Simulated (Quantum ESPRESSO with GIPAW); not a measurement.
## SiO2: NMR parameters from first principles

Aim: the magnetic shielding of every site in SiO2.

Program: Quantum ESPRESSO with GIPAW 8.0dev (patched build). Level of theory: DFT, PBEsol, plane-wave PAW (pslibrary 1.0.0 recipes), scalar-relativistic, GIPAW; a patched development version of the program. Results are calculated unless marked as measured.

### Step 1. Starting point

Symmetry: R-3, No. 148, trigonal system. Conventional cell: a = 12.492 Å, b = 12.492 Å, c = 7.113 Å, α = 90.00°, β = 90.00°, γ = 120.00°. Si has 4 O at 1.62 Å nearest. O has 2 Si at 1.62 Å nearest. Nearest to O lie 2 Si at 1.62 Å. Farther neighbours and most contacts between anions are not listed.

The cell is a computed entry of the Materials Project; it need not be the form that is stable at ambient conditions.

This structure had its atoms relaxed beforehand (DFT, PBEsol, plane-wave PAW (pslibrary 1.0.0 recipes), Quantum ESPRESSO with GIPAW), starting from the database entry, since shieldings follow bond lengths closely.

### Step 2. The SCF step

The shielding is a linear response of the occupied states, which this run provides. It is converged far beyond what an energy needs, since the response uses the wavefunctions themselves. No empty states are asked for: the response is solved without them. The mesh has a spacing of 0.36 Å⁻¹ at most. The PAW files were made with ld1.x from the pslibrary 1.0.0 recipes, with GIPAW reconstruction switched on.

run_scf.py reads:

```python
from ase import Atoms
from ase.calculators.espresso import Espresso, EspressoProfile

atoms = Atoms(
    ['Si', 'Si', 'Si', 'Si', 'Si', 'Si', 'O', 'O', 'O', 'O', 'O', 'O', 'O', 'O', 'O', 'O', 'O', 'O'],
    cell=[
        [6.24589455, 3.60606890, 2.37085127],
        [-6.24589455, 3.60606890, 2.37085127],
        [0.00000000, -7.21213780, 2.37085127],
    ],
    scaled_positions=[
        [0.05900192, 0.78698485, 0.27089887],
        [0.94099808, 0.21301515, 0.72910113],
        [0.27089887, 0.05900192, 0.78698485],
        [0.78698485, 0.27089887, 0.05900192],
        [0.72910113, 0.94099808, 0.21301515],
        [0.21301515, 0.72910113, 0.94099808],
        [0.97500106, 0.53819143, 0.22533366],
        [0.22533366, 0.97500106, 0.53819143],
        [0.77466634, 0.02499894, 0.46180857],
        [0.20031897, 0.83829521, 0.15862091],
        [0.16170479, 0.84137909, 0.79968103],
        [0.15862091, 0.20031897, 0.83829521],
        [0.84137909, 0.79968103, 0.16170479],
        [0.79968103, 0.16170479, 0.84137909],
        [0.46180857, 0.77466634, 0.02499894],
        [0.02499894, 0.46180857, 0.77466634],
        [0.83829521, 0.15862091, 0.20031897],
        [0.53819143, 0.22533366, 0.97500106],
    ],
    pbc=True,
)
atoms.calc = Espresso(
    profile=EspressoProfile(command='mpirun -np 4 pw.x -nk 4', pseudo_dir='./'),
    pseudopotentials={
        'Si': 'Si.pbesol-n-kjpaw_psl.1.0.0-gipaw.UPF',
        'O': 'O.pbesol-n-kjpaw_psl.1.0.0-gipaw.UPF',
    },
    input_data={
        'control': {'calculation': 'scf', 'prefix': 'x', 'outdir': './tmp/'},
        'system': {'ecutwfc': 55, 'ecutrho': 330, 'nbnd': 48},
        'electrons': {'conv_thr': 1.0e-10, 'mixing_beta': 0.7, 'electron_maxstep': 100},
    },
    kpts=(3, 3, 3),
    koffset=(0, 0, 0),
)
print('energy', atoms.get_potential_energy(), 'eV')
```

ASE writes espresso.pwi from it and starts pw.x, whose log goes to espresso.pwo.

Launch:

```bash
$ python run_scf.py
```

What it wrote:

```text
Warning: card &CELL ignored
Warning: card &FCP ignored
Warning: card &RISM ignored

     using ibrav=0 with symmetry is DISCOURAGED, use correct ibrav instead

     bravais-lattice index     =            0
     lattice parameter (alat)  =      14.3465  a.u.
     unit-cell volume          =    2162.1252 (a.u.)^3
     number of atoms/cell      =           18
     number of atomic types    =            2
     number of electrons       =        96.00
     number of Kohn-Sham states=           48
     kinetic-energy cutoff     =      55.0000  Ry
     charge density cutoff     =     330.0000  Ry
     scf convergence threshold =      1.0E-10
     mixing beta               =       0.7000
     number of iterations used =            8  plain     mixing
     Exchange-correlation= SLA-PW-PSX-PSC
                           (   1   4  10   8   0   0   0)
[...]
Si                4.00    28.08500     Si( 1.00)
     O                 6.00    15.99900     O ( 1.00)

      6 Sym. Ops., with inversion, found
[...]
number of k points=     6
[...]
Dense  grid:   218905 G-vectors     FFT dimensions: (  90,  90,  90)

     Smooth grid:   119187 G-vectors     FFT dimensions: (  72,  72,  72)

     Check: negative core charge=   -0.000003

     Initial potential from superposition of free atoms

     starting charge      95.9967, renormalised to      96.0000
     Starting wfcs are   72 randomized atomic wfcs

     Self-consistent Calculation

     iteration #  1     ecut=    55.00 Ry     beta= 0.70
     Davidson diagonalization with overlap
     ethr =  1.00E-02,  avg # of iterations =  2.0

     total energy              =    -765.62254404 Ry
     estimated scf accuracy    <       5.70913052 Ry

     iteration #  2     ecut=    55.00 Ry     beta= 0.70
     Davidson diagonalization with overlap
     ethr =  5.95E-03,  avg # of iterations =  6.5

     negative rho (up, down):  1.365E-08 0.000E+00

     total energy              =    -769.28114116 Ry
     estimated scf accuracy    <       2.17286984 Ry

     iteration #  3     ecut=    55.00 Ry     beta= 0.70
     Davidson diagonalization with overlap
     ethr =  2.26E-03,  avg # of iterations =  2.8

     negative rho (up, down):  1.785E-06 0.000E+00

     total energy              =    -769.19312750 Ry
     estimated scf accuracy    <       0.66297638 Ry

[...]
negative rho (up, down):  1.477E-05 0.000E+00

[...]
c_bands:  3 eigenvalues not converged
     c_bands:  2 eigenvalues not converged
     c_bands: 6 eigenvalues not converged on the other pools
[...]
total energy              =    -769.77882851 Ry
[...]
iteration # 30     ecut=    55.00 Ry     beta= 0.70
     Davidson diagonalization with overlap
     ethr =  1.42E-13,  avg # of iterations =  1.0

     negative rho (up, down):  1.651E-05 0.000E+00

     total energy              =    -769.77882851 Ry
     estimated scf accuracy    <          1.8E-10 Ry

     iteration # 31     ecut=    55.00 Ry     beta= 0.70
     Davidson diagonalization with overlap
     ethr =  1.42E-13,  avg # of iterations =  3.5

     negative rho (up, down):  1.651E-05 0.000E+00

     End of self-consistent calculation
     [one-electron energies left out]

!    total energy              =    -769.77882851 Ry
     total all-electron energy =     -5276.419293 Ry
     estimated scf accuracy    <          1.1E-11 Ry

     The total energy is the sum of the following terms:
     one-electron contribution =    -424.50187420 Ry
     hartree contribution      =     255.80554985 Ry
     xc contribution           =    -127.16610108 Ry
     ewald contribution        =    -156.55795655 Ry
     one-center paw contrib.   =    -317.35844652 Ry

     convergence has been achieved in  31 iterations
[...]
JOB DONE.
```

Wall time 4.7 min (4 MPI ranks of Arm Neoverse V1, shared host); peak memory 1.8 GiB; 19 min of CPU time.

It converged in 31 cycles to an estimated accuracy of 1e-11 Ry, on 6 irreducible k-points.

### Step 3. GIPAW: job nmr

The job finds the current that a weak uniform field induces (applied as a long wave, q_gipaw) and the field that this current makes at each nucleus. On atoms with p or d valence electrons much of the paramagnetic part arises close to the nucleus, where the PAW partial waves rebuild the true states. pawproj makes the reconstruction use the PAW data sets' own projectors.

nmr.in reads:

```
&inputgipaw
  job = 'nmr'
  prefix = 'x'
  tmp_dir = './tmp/'
  restart_mode = 'from_scratch'
  verbosity = 'low'
  q_gipaw = 0.01
  spline_ps = .true.
  conv_threshold = 1.0d-11
  use_nmr_macroscopic_shape = .false.
  pawproj(1) = .true.
  pawproj(2) = .true.
/
```

Launch:

```bash
$ mpirun -np 4 gipaw.x -in nmr.in > nmr.out
```

What it wrote:

```text
[banner, memory and clock lines left out]
[a note of our patched build left out]

     Parallelizing q-star over 1 images

     IMPORTANT: XC functional enforced from input :
     Exchange-correlation= PBESOL
                           (   1   4  10   8   0   0   0)
     Any further DFT definition will be discarded
     Please, verify this is what you really want

     Check: negative core charge=   -0.000003

     negative rho (up, down):  1.651E-05 0.000E+00
[...]
WARNING: some symmetry operations do not permute x, y and z, so the susceptibility and the shape term are
     wrong: all shieldings move alike (in wurtzite BN nosym gave 13 and 6 ppm more at 3 and 6 points an axis).
     Run pw.x with nosym, and raise the mesh until the susceptibility stays

     alpha_pv=     38.4869 eV

     spline_ps is .false., expect some extrapolation errors

     q-space interpolation up to    66.00 Rydberg

     GIPAW job: nmr
     NMR macroscopic correction: no
[...]
Computing the magnetic susceptibility     isolve=0    ethr=  0.1000E-10
     Starting from scratch
     k-point #    1 of     6      pool #  1    cpu time:       1.9
[...]
End of magnetic susceptibility calculation

     f-sum rule (1st term):
           -90.4289          0.0000         -0.0000
            -0.0000        -90.4289         -0.0000
            -0.0000         -0.0000        -90.4298

     f-sum rule (2nd term):
            -2.0761         -0.0000          0.0000
             0.0000         -2.0761         -0.0000
             0.0000         -0.0000         -2.0750

     f-sum rule (should be   -92.4998):
           -92.5049          0.0000         -0.0000
            -0.0000        -92.5049         -0.0000
            -0.0000         -0.0000        -92.5048

[... susceptibilities left out ...]
     Contributions to the NMR chemical shifts: -------------------------------

     Macroscopic shape contribution in ppm:                    0.00
             0.0000          0.0000          0.0000
             0.0000          0.0000          0.0000
             0.0000          0.0000          0.0000

     Core contribution in ppm:

     Atom  1  Si  pos: ( -0.598921  0.144488  0.348792)  core sigma:         836.91
     Atom  2  Si  pos: (  0.598921 -0.144488  0.588078)  core sigma:         836.91
     Atom  3  Si  pos: (  0.174330 -0.590925  0.348792)  core sigma:         836.91
     Atom  4  Si  pos: (  0.424591  0.446437  0.348792)  core sigma:         836.91
     Atom  5  Si  pos: ( -0.174330  0.590925  0.588078)  core sigma:         836.91
     Atom  6  Si  pos: ( -0.424591 -0.446437  0.588078)  core sigma:         836.91
     Atom  7  O   pos: (  0.359369  0.504692  0.542924)  core sigma:         270.50
     Atom  8  O   pos: ( -0.616761  0.058876  0.542924)  core sigma:         270.50
     Atom  9  O   pos: (  0.616761 -0.058876  0.393946)  core sigma:         270.50
     Atom 10  O   pos: ( -0.524871  0.342647  0.373884)  core sigma:         270.50
     Atom 11  O   pos: ( -0.559177 -0.283228  0.562985)  core sigma:         270.50
     Atom 12  O   pos: ( -0.034306 -0.625875  0.373884)  core sigma:         270.50
     Atom 13  O   pos: (  0.034306  0.625875  0.562985)  core sigma:         270.50
     Atom 14  O   pos: (  0.524871 -0.342647  0.562985)  core sigma:         270.50
     Atom 15  O   pos: ( -0.257392  0.563569  0.393946)  core sigma:         270.50
     Atom 16  O   pos: ( -0.359369 -0.504692  0.393946)  core sigma:         270.50
     Atom 17  O   pos: (  0.559177  0.283228  0.373884)  core sigma:         270.50
     Atom 18  O   pos: (  0.257392 -0.563569  0.542924)  core sigma:         270.50

     Bare contribution in ppm:

     Atom  1  Si  pos: ( -0.598921  0.144488  0.348792)  bare sigma:         -24.98
[...]
Atom  2  Si  pos: (  0.598921 -0.144488  0.588078)  bare sigma:         -24.98
[...]
Atom  3  Si  pos: (  0.174330 -0.590925  0.348792)  bare sigma:         -24.98
[...]
Atom  4  Si  pos: (  0.424591  0.446437  0.348792)  bare sigma:         -24.98
[...]
Atom  5  Si  pos: ( -0.174330  0.590925  0.588078)  bare sigma:         -24.98
[...]
Atom  6  Si  pos: ( -0.424591 -0.446437  0.588078)  bare sigma:         -24.98
[...]
Atom  7  O   pos: (  0.359369  0.504692  0.542924)  bare sigma:          62.21
[...]
Atom  8  O   pos: ( -0.616761  0.058876  0.542924)  bare sigma:          62.21
[...]
Atom  9  O   pos: (  0.616761 -0.058876  0.393946)  bare sigma:          62.21
[...]
Atom 10  O   pos: ( -0.524871  0.342647  0.373884)  bare sigma:          61.16
[...]
Atom 11  O   pos: ( -0.559177 -0.283228  0.562985)  bare sigma:          61.16
[...]
Atom 12  O   pos: ( -0.034306 -0.625875  0.373884)  bare sigma:          61.16
[...]
Atom 13  O   pos: (  0.034306  0.625875  0.562985)  bare sigma:          61.16
[...]
Atom 14  O   pos: (  0.524871 -0.342647  0.562985)  bare sigma:          61.16
[...]
Atom 15  O   pos: ( -0.257392  0.563569  0.393946)  bare sigma:          62.21
[...]
Atom  5  Si  pos: ( -0.174330  0.590925  0.588078)  para_oo sigma:          -3.58
[...]
Atom  6  Si  pos: ( -0.424591 -0.446437  0.588078)  para_oo sigma:          -3.58
[...]
Atom  7  O   pos: (  0.359369  0.504692  0.542924)  para_oo sigma:          -2.17
[...]
Atom  8  O   pos: ( -0.616761  0.058876  0.542924)  para_oo sigma:          -2.17
[...]
Atom  9  O   pos: (  0.616761 -0.058876  0.393946)  para_oo sigma:          -2.17
[...]
Atom 10  O   pos: ( -0.524871  0.342647  0.373884)  para_oo sigma:          -2.19
[...]
Atom 11  O   pos: ( -0.559177 -0.283228  0.562985)  para_oo sigma:          -2.19
[...]
Atom 12  O   pos: ( -0.034306 -0.625875  0.373884)  para_oo sigma:          -2.19
[...]
Atom 13  O   pos: (  0.034306  0.625875  0.562985)  para_oo sigma:          -2.19
[...]
Atom 14  O   pos: (  0.524871 -0.342647  0.562985)  para_oo sigma:          -2.19
[...]
Atom 15  O   pos: ( -0.257392  0.563569  0.393946)  para_oo sigma:          -2.17
[...]
Atom 16  O   pos: ( -0.359369 -0.504692  0.393946)  para_oo sigma:          -2.17
[...]
Atom 17  O   pos: (  0.559177  0.283228  0.373884)  para_oo sigma:          -2.19
[...]
Atom 18  O   pos: (  0.257392 -0.563569  0.542924)  para_oo sigma:          -2.17
[...]
Paramagnetic US L_R Q_R contribution in ppm:

     Atom  1  Si  pos: ( -0.598921  0.144488  0.348792)  para_lq sigma:           2.14
[...]
Atom  2  Si  pos: (  0.598921 -0.144488  0.588078)  para_lq sigma:           2.14
[...]
Atom  3  Si  pos: (  0.174330 -0.590925  0.348792)  para_lq sigma:           2.14
[...]
Atom  4  Si  pos: (  0.424591  0.446437  0.348792)  para_lq sigma:           2.14
[...]
Atom  5  Si  pos: ( -0.174330  0.590925  0.588078)  para_lq sigma:           2.14
[...]
Atom  6  Si  pos: ( -0.424591 -0.446437  0.588078)  para_lq sigma:           2.14
[...]
Atom  7  O   pos: (  0.359369  0.504692  0.542924)  para_lq sigma:        -202.80
[...]
Atom  8  O   pos: ( -0.616761  0.058876  0.542924)  para_lq sigma:        -202.80
[...]
Atom  9  O   pos: (  0.616761 -0.058876  0.393946)  para_lq sigma:        -202.80
[...]
Atom 10  O   pos: ( -0.524871  0.342647  0.373884)  para_lq sigma:        -202.81
[...]
Atom 11  O   pos: ( -0.559177 -0.283228  0.562985)  para_lq sigma:        -202.81
[...]
Atom 12  O   pos: ( -0.034306 -0.625875  0.373884)  para_lq sigma:        -202.81
[...]
Atom 13  O   pos: (  0.034306  0.625875  0.562985)  para_lq sigma:        -202.81
[...]
Atom 14  O   pos: (  0.524871 -0.342647  0.562985)  para_lq sigma:        -202.81
[...]
Atom 15  O   pos: ( -0.257392  0.563569  0.393946)  para_lq sigma:        -202.80
[...]
Atom 16  O   pos: ( -0.359369 -0.504692  0.393946)  para_lq sigma:        -202.80
[...]
Atom 17  O   pos: (  0.559177  0.283228  0.373884)  para_lq sigma:        -202.81
[...]
Atom 18  O   pos: (  0.257392 -0.563569  0.542924)  para_lq sigma:        -202.80
[...]
Total NMR chemical shifts in ppm: ---------------------------------------
     (adopting the Simpson convention for anisotropy and asymmetry)-----------

     Atom  1  Si  pos: ( -0.598921  0.144488  0.348792)  Total sigma:         432.52
           428.3660          2.2973          8.7987
             4.6257        437.8213         -5.5700
            -9.4112          0.0946        431.3581

     Si      1    anisotropy:     10.95    eta:    0.4705
[...]
Atom  2  Si  pos: (  0.598921 -0.144488  0.588078)  Total sigma:         432.52
[... its tensor is left out ...]
     Atom  3  Si  pos: (  0.174330 -0.590925  0.348792)  Total sigma:         432.52
[... its tensor is left out ...]
     Atom  4  Si  pos: (  0.424591  0.446437  0.348792)  Total sigma:         432.52
[... its tensor is left out ...]
     Atom  5  Si  pos: ( -0.174330  0.590925  0.588078)  Total sigma:         432.52
[... its tensor is left out ...]
     Atom  6  Si  pos: ( -0.424591 -0.446437  0.588078)  Total sigma:         432.52
[... its tensor is left out ...]
     Atom  7  O   pos: (  0.359369  0.504692  0.542924)  Total sigma:         212.83
           206.2880        -17.0380        -31.7871
           -16.7014        199.0711         23.2586
           -30.6157         23.9283        233.1263

     O       7    anisotropy:     80.04    eta:    0.0413
[...]
Atom  8  O   pos: ( -0.616761  0.058876  0.542924)  Total sigma:         212.83
[... its tensor is left out ...]
     Atom  9  O   pos: (  0.616761 -0.058876  0.393946)  Total sigma:         212.83
[... its tensor is left out ...]
     Atom 10  O   pos: ( -0.524871  0.342647  0.373884)  Total sigma:         209.18
           194.9318         32.4733         -7.5625
            32.3115        245.3398         -9.9873
            -7.4426         -9.4698        187.2645

     O      10    anisotropy:     80.87    eta:    0.1472
[...]
Atom 11  O   pos: ( -0.559177 -0.283228  0.562985)  Total sigma:         209.18
[... its tensor is left out ...]
     Atom 12  O   pos: ( -0.034306 -0.625875  0.373884)  Total sigma:         209.18
[... its tensor is left out ...]
     Atom 13  O   pos: (  0.034306  0.625875  0.562985)  Total sigma:         209.18
[... its tensor is left out ...]
     Atom 14  O   pos: (  0.524871 -0.342647  0.562985)  Total sigma:         209.18
[... its tensor is left out ...]
     Atom 15  O   pos: ( -0.257392  0.563569  0.393946)  Total sigma:         212.83
[... its tensor is left out ...]
     Atom 16  O   pos: ( -0.359369 -0.504692  0.393946)  Total sigma:         212.83
[... its tensor is left out ...]
     Atom 17  O   pos: (  0.559177  0.283228  0.373884)  Total sigma:         209.18
[... its tensor is left out ...]
     Atom 18  O   pos: (  0.257392 -0.563569  0.542924)  Total sigma:         212.83
[... its tensor is left out ...]
```

Wall time 20 min (4 MPI ranks); peak memory 0.94 GiB.

The f-sum rule is met to 0.0051 of 92.5 (0.006 %). Converged shieldings require that this miss be small, but a small miss does not prove them. gipaw.x warns that with these symmetry operations the susceptibility and the shape term are unreliable; the other terms are not touched.

From the symmetric part of each tensor, with principal values σ11 ≤ σ22 ≤ σ33: σ_iso is their mean, the span is σ33 − σ11 and the skew 3(σ_iso − σ22)/span. (gipaw.x prints an anisotropy in another convention.)

| site | atom no. | atoms in cell | σ_iso (ppm) | span (ppm) | skew |
| --- | --- | --- | --- | --- | --- |
| Si | 1 | 6 | 432.5 | 12.7 | 0.46 |
| O(1) | 7 | 6 | 212.8 | 81.1 | 0.95 |
| O(2) | 10 | 6 | 209.2 | 84.8 | 0.81 |

The macroscopic shape term is switched off. For a spherical sample the valence susceptibility of this run would add about 6 ppm to every site, a rough estimate, since the susceptibility converges slowly and lacks part of the PAW terms, above all in hexagonal and trigonal cells. Differences within the crystal don't depend on it, but shieldings of different compounds can't be compared to better than a few ppm without it.

In this run the largest span is that of O(2) (site symmetry 1), with principal values 178.3, 186.2 and 263.1 ppm.

17O also has a quadrupolar coupling here. It is not given: on PAW files the efg job of this gipaw.x leaves out the augmentation charge of neighbouring atoms and can miss by tens of per cent.

### Step 4. Sites, surroundings and shifts

Covalently bonded atoms count as neighbours within 1.18 times the sum of their radii. Otherwise a cation's neighbours lie within 1.2 times its shortest bond (1.3 for large cations, each anion's radius taken off where they differ), and an anion's are the cations that count it.

| site | atom no. | atoms in cell | surroundings | bonds (Å) | σ_iso (ppm) |
| --- | --- | --- | --- | --- | --- |
| Si | 1 | 6 | SiO4, Q4 | 1.62 to 1.62 | 432.5 |
| O(1) | 7 | 6 | bridging Si-O-Si, 148° | 1.618 | 212.8 |
| O(2) | 10 | 6 | bridging Si-O-Si, 144° | 1.619 | 209.2 |

The 2 O sites spread over 3.6 ppm in shielding, from O(2) (least shielded) to O(1).

### Step 5. Cost against result

Each row names what was changed: another functional shows how far the paramagnetic term hangs on the exchange-correlation form.

Changes of σ_iso (ppm) against the run above (PBEsol, cutoffs 55 and 330 Ry, mesh 3×3×3, 1.7 h). Times are CPU times of pw.x and gipaw.x together, on 4 MPI ranks of Arm Neoverse V1, shared host; on a shared host they are rough.

| run | CPU time | f-sum miss | Si | O(1) | O(2) |
| --- | --- | --- | --- | --- | --- |
| PBE | 1.7 h | 0.0051 | +4.2 | +4.8 | +4.9 |

### Step 6. Results

```
29Si shielding without shape term : 432.5 ppm
17O shielding without shape term  : 209.2, 212.8 ppm
```

What this shows: 29Si has one site (SiO4, Q4), with isotropic shielding 432.5 ppm (shape term left out). A shift needs a reference, δ = σ_ref − σ, fixed on measured compounds; for 29Si of this kind at this level too few were at hand, or they scattered too widely about a line, so none is given. A finer mesh and a higher cutoff were not carried through on these files. The largest change with the functional is 4.9 ppm in absolute shielding; part of that drops out once each functional has its own reference line. This build of gipaw.x prints that it is not audited and that its numbers are no references by themselves. It also reports spline_ps as false although the input sets it; why was not traced. pw.x warned of eigenvalues not converged in some cycles of 2 ground-state runs, which then met the threshold.

[Banner, clock, file and message-heading lines were taken out of the pw.x and gipaw.x logs.]

[Logs are printed without paths, hosts, clocks, repeated set-up lines and the standing remarks that a program may print on its own settings, such as how far it seeks lower states.]

[Hosts, paths, dates, database ids (printed as entryN), source tags and the programs' standing remarks are cut or masked in the printed files.]

[Where no reference line passes its bar on scatter, no shift is given, so a measured shift of this compound may stand uncompared.]
